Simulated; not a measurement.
# Rb2FeF4: parallel and opposed starts, part 2 of 2

Wanted: the moments of Rb2FeF4 and the energy of each order that was tried.

Plane-wave spin-polarised DFT; first run at LDA with U = 2.7 eV on Fe d; each input names its own settings.

So far, largest site moment (μB): step 2 (order 1, typed as ferro +) 3.37; step 3 (start 2: antiferro q=(0,0,1/2) +−) 3.35.

In doubt: couplings from runs with rigid moments are approximate, which bears on exchange couplings and what follows from them.

## (4) Run 3 (antiferro q=(0,1/2,0) +−)

Level of this step: LDA with U = 2.7 eV on Fe d; plane-wave spin-polarised DFT, collinear, default PAW files, self-consistent single point.

The density is converged from the given moments; the state reached depends on that start.

The shells start from the occupation matrices of the lowest run so far, in the hope that the orders share one orbital state.

The cell is doubled to 14 atoms to hold this order.

This run holds the same structure in another cell (b 7.365 → 14.730 Å, c 14.730 → 7.365 Å).

The input, input.yaml:

```yaml
crystal:
  lattice:
    - [-2.1143402, 2.1143402, 6.7304893]
    - [4.2286804, -4.2286804, 13.4609786]
    - [2.1143402, 2.1143402, -6.7304893]
  atoms:
    - { symbol: Rb, position: [0.35637456, 0.17818728, 0.0] }
    - { symbol: Rb, position: [0.35637456, 0.67818728, 0.0] }
    - { symbol: Rb, position: [0.64362544, 0.32181272, 0.0] }
    - { symbol: Rb, position: [0.64362544, 0.82181272, 0.0] }
    - { symbol: Fe, position: [0.0, 0.0, 0.0], spin: 4.0 }
    - { symbol: Fe, position: [0.0, 0.5, 0.0], spin: -4.0 }
    - { symbol: F, position: [0.14871872, 0.07435936, 0.0] }
    - { symbol: F, position: [0.14871872, 0.57435936, 0.0] }
    - { symbol: F, position: [0.85128128, 0.42564064, 0.0] }
    - { symbol: F, position: [0.85128128, 0.92564064, 0.0] }
    - { symbol: F, position: [0.5, 0.0, 0.5] }
    - { symbol: F, position: [0.5, 0.5, 0.5] }
    - { symbol: F, position: [0.0, 0.25, 0.5] }
    - { symbol: F, position: [0.0, 0.75, 0.5] }
magnetization:
  spin_polarized: true
kpoints:
  mp_grid: { grid: [8, 4, 8] }
hamiltonian:
  xc: lda
  hubbard:
    occupation_matrices:
      a2_more:
        matrix:
          - [0.9935, 0.0, 0.0, 0.0, 0.0]
          - [0.0, 0.998, 0.0, 0.0, 0.0]
          - [0.0, 0.0, 0.998, 0.0, 0.0]
          - [0.0, 0.0, 0.0, 0.9936, 0.0]
          - [0.0, 0.0, 0.0, 0.0, 0.998]
      a2_less:
        matrix:
          - [0.1425, 0.0, 0.0, 0.0, 0.0]
          - [0.0, 0.0464, 0.0, 0.0, 0.0]
          - [0.0, 0.0, 0.0464, 0.0, 0.0]
          - [0.0, 0.0, 0.0, 0.1006, 0.0]
          - [0.0, 0.0, 0.0, 0.0, 0.9914]
    sites:
      - { site: 4, l: d, u_eff: 2.7, starting_ns: [{ spin: up, occupation_matrix: a2_more }, { spin: down, occupation_matrix: a2_less }] }
      - { site: 5, l: d, u_eff: 2.7, starting_ns: [{ spin: up, occupation_matrix: a2_less }, { spin: down, occupation_matrix: a2_more }] }
    projectors: ortho-atomic
scf:
  occupations: { method: fermi_dirac, width: 0.1 }
  lower_state_search: "off"
checkpoint:
  write: ground.run
  compress: false
  write_wavefunctions: false
  write_every: 100000
```

On the command line:

```bash
$ dft run input.yaml --threads 4 --pin off --max-ram 8192MiB --backend cpu --events-out ev --progress --plain --runs-dir out
```

Numbers of over 12 decimals in the logs are rounded to 6 here.

Output:

```text
[...]
Crystal: 14 atoms, lattice volume = 240.706 Å³
Basis set: ecut = 420 eV, 4705 PW (Γ), FFT grids on a1+a3, a2+2a3, a3
Bands: 80, of which v1, the nominal top of the filled ones, is band 62 counted from 1 (61 counted from 0)
Symmetry: 4 space group operations
[...]
k-points: 78 of 256
[...]
Starting moments: Σ|m| = 8 μB on 2 of 14 sites
[...]
Free energy (F): -27882.854050 eV
[...]
Internal energy: -27882.853963 eV  (E = F + TS)
E sigma→0 (E₀):  -27882.854007 eV
Entropy (-TS):   -0.000088 eV (-0.006 meV/atom)
Fermi energy:    7.179992 eV
[...]
--- Specified on-site occupations, and those of the state reported ---
  electrons in the specified blocks: 12.6168 specified, 12.6081 found
[...]
Occupation matrices written to <dir>
[key lines of the parts left out:]
SCF converged after 17 iterations
Magnetization: 0.0000 μB (62.0000 up, 62.0000 down)
```

It took 27 s on 4 threads of INTEL XEON PLATINUM 8581C at 2.10GHz (Emerald Rapids), shared host; peak memory 2.3 GiB; 1.7 min of CPU time.

Site moment by atom:

```csv
atom,site moment (μB)
Rb1,0.00
Rb2,0.00
Rb3,0.00
Rb4,0.00
Fe5,3.36
Fe6,-3.36
F7,0.05
F8,-0.05
F9,-0.05
F10,0.05
F11,0.06
F12,-0.06
F13,0.00
F14,0.00
```

The run ends antiferromagnetic, with moments up to 3.36 μB, 3.35 meV an atom below the first run in free energy.

## (5) Run 4 (ferro +)

An open shell under U can end in several orbital states, so this order is run again from the occupation matrices of the lowest run so far.

The input, input.yaml:

```yaml
crystal:
  lattice:
    - [-2.1143402, 2.1143402, 6.7304893]
    - [2.1143402, -2.1143402, 6.7304893]
    - [2.1143402, 2.1143402, -6.7304893]
  atoms:
    - { symbol: Rb, position: [0.35637456, 0.35637456, 0.0] }
    - { symbol: Rb, position: [0.64362544, 0.64362544, 0.0] }
    - { symbol: Fe, position: [0.0, 0.0, 0.0], spin: 4.0 }
    - { symbol: F, position: [0.14871872, 0.14871872, 0.0] }
    - { symbol: F, position: [0.85128128, 0.85128128, 0.0] }
    - { symbol: F, position: [0.5, 0.0, 0.5] }
    - { symbol: F, position: [0.0, 0.5, 0.5] }
magnetization:
  spin_polarized: true
kpoints:
  mp_grid: { grid: [8, 8, 8] }
hamiltonian:
  xc: lda
  hubbard:
    occupation_matrices:
      a2_more:
        matrix:
          - [0.9935, 0.0, 0.0, 0.0, 0.0]
          - [0.0, 0.998, 0.0, 0.0, 0.0]
          - [0.0, 0.0, 0.998, 0.0, 0.0]
          - [0.0, 0.0, 0.0, 0.9936, 0.0]
          - [0.0, 0.0, 0.0, 0.0, 0.998]
      a2_less:
        matrix:
          - [0.1425, 0.0, 0.0, 0.0, 0.0]
          - [0.0, 0.0464, 0.0, 0.0, 0.0]
          - [0.0, 0.0, 0.0464, 0.0, 0.0]
          - [0.0, 0.0, 0.0, 0.1006, 0.0]
          - [0.0, 0.0, 0.0, 0.0, 0.9914]
    sites:
      - { site: 2, l: d, u_eff: 2.7, starting_ns: [{ spin: up, occupation_matrix: a2_more }, { spin: down, occupation_matrix: a2_less }] }
    projectors: ortho-atomic
scf:
  occupations: { method: fermi_dirac, width: 0.1 }
  lower_state_search: "off"
checkpoint:
  write: ground.run
  compress: false
  write_wavefunctions: false
  write_every: 100000
```

Output:

```text
[...]
Crystal: 7 atoms, lattice volume = 120.353 Å³
Basis set: ecut = 420 eV, 2347 PW (Γ), FFT grids on a1+a3, a2+a3, a3
Bands: 40, of which v1, the nominal top of the filled ones, is band 31 counted from 1 (30 counted from 0)
Symmetry: 16 space group operations
[...]
k-points: 59 of 512
[...]
Starting moments: Σ|m| = 4 μB on 1 of 7 sites
[...]
Free energy (F): -13941.403568 eV
[...]
Internal energy: -13941.403505 eV  (E = F + TS)
E sigma→0 (E₀):  -13941.403536 eV
Entropy (-TS):   -0.000063 eV (-0.009 meV/atom)
Fermi energy:    7.189484 eV
[...]
--- Specified on-site occupations, and those of the state reported ---
  electrons in the specified blocks: 6.3084 specified, 6.2977 found
[...]
Occupation matrices written to <dir>
[key lines of the parts left out:]
SCF converged after 17 iterations
Magnetization: 4.0000 μB (33.0000 up, 29.0000 down)
```

The job ended after 8.8 s (4 threads; peak memory 0.81 GiB; 33 s of CPU time).

The run ends ferromagnetic, with moments up to 3.37 μB.

It ends on the same state as the earlier run of this order.

## (6) Ranking

Lowest of the starts tried; no proof of the ground state. Ranking, by row:

```
             typed order        final state  order kept  energy over the lowest (meV an atom)  energy (meV a magnetic atom)  largest moment (μB)  net moment (μB a cell)  atoms
antiferro q=(0,0,1/2) +-  antiferromagnetic         yes                                     0                             0                3.347                       0     14
antiferro q=(0,1/2,0) +-  antiferromagnetic         yes                                 3.193                         22.35                3.359                       0     14
                 ferro +      ferromagnetic         yes                                 6.544                         45.81                3.371                       4      7
```

## (7) Against a Heisenberg model

Couplings from a run on the lowest state (rigid moments), the nearest shells, then any above a tenth of the largest J:

| pair | distance (Å) | mean J (meV) | range within the shell (meV) |
| --- | --- | --- | --- |
| Fe–Fe | 4.23 | -6.03 | 0 |
| Fe–Fe | 5.98 | -0.0521 | 0 |
| Fe–Fe | 7.36 | -8.9e-4 | 0 |
| Fe–Fe | 8.46 | 0.0522 | 0 |
| Fe–Fe | 9.46 | 5.2e-4 | 0 |
| Fe–Fe | 9.49 | -7.0e-5 | 0 |

With E = −Σ J e·e over ordered pairs, summed pair by pair out to 11.21 Å, the orders cost (meV a magnetic atom):

```
             typed order  self-consistent  from the couplings
antiferro q=(0,0,1/2) +-              0.0                 0.0
antiferro q=(0,1/2,0) +-             22.4                23.7
                 ferro +             45.8                48.2
```

## (8) What came out

- lowest state found: antiferromagnetic (typed antiferro q=(0,0,1/2) +−)
- largest site moment in that state: 3.35 μB
- net moment a cell in that state: 0 μB
- next state: antiferromagnetic, 22.4 meV a magnetic atom higher

In words: Of the runs that finished, the antiferromagnetic state from the start «antiferro q=(0,0,1/2) +−» lies lowest, with moments up to 3.35 μB, 22 meV a magnetic atom below the next, another antiferromagnetic state. The moments on Fe change by no more than 1 % between the orders, so they keep their size. The couplings rank the orders as the self-consistent runs do; the largest miss is 2.43 meV, on an order at 45.8 meV.

What this leaves open: Only 3 distinct collinear end states were compared; further patterns, canted and longer-period orders are not in the ranking. The cell is a computed entry of a database, at its computed volume; whether it is the phase that this substance takes at low temperature was not checked, so the results belong to this structure alone. The program's own search for lower states was off in the run that this rests on.

[Logs and program files are shortened in this print: banners, set-up blocks, solver, clock and traceback lines can be left out without a mark of their own.]

[Logs are printed without paths, hosts, clocks, repeated set-up lines and the standing remarks that a program may print on its own settings, such as how far it seeks lower states.]

[Hosts, paths, dates, database ids (printed as entryN), source tags and the programs' standing remarks are cut or masked in the printed files.]

[Where a cell is said to come from a database of computed structures, the database is the Materials Project.]
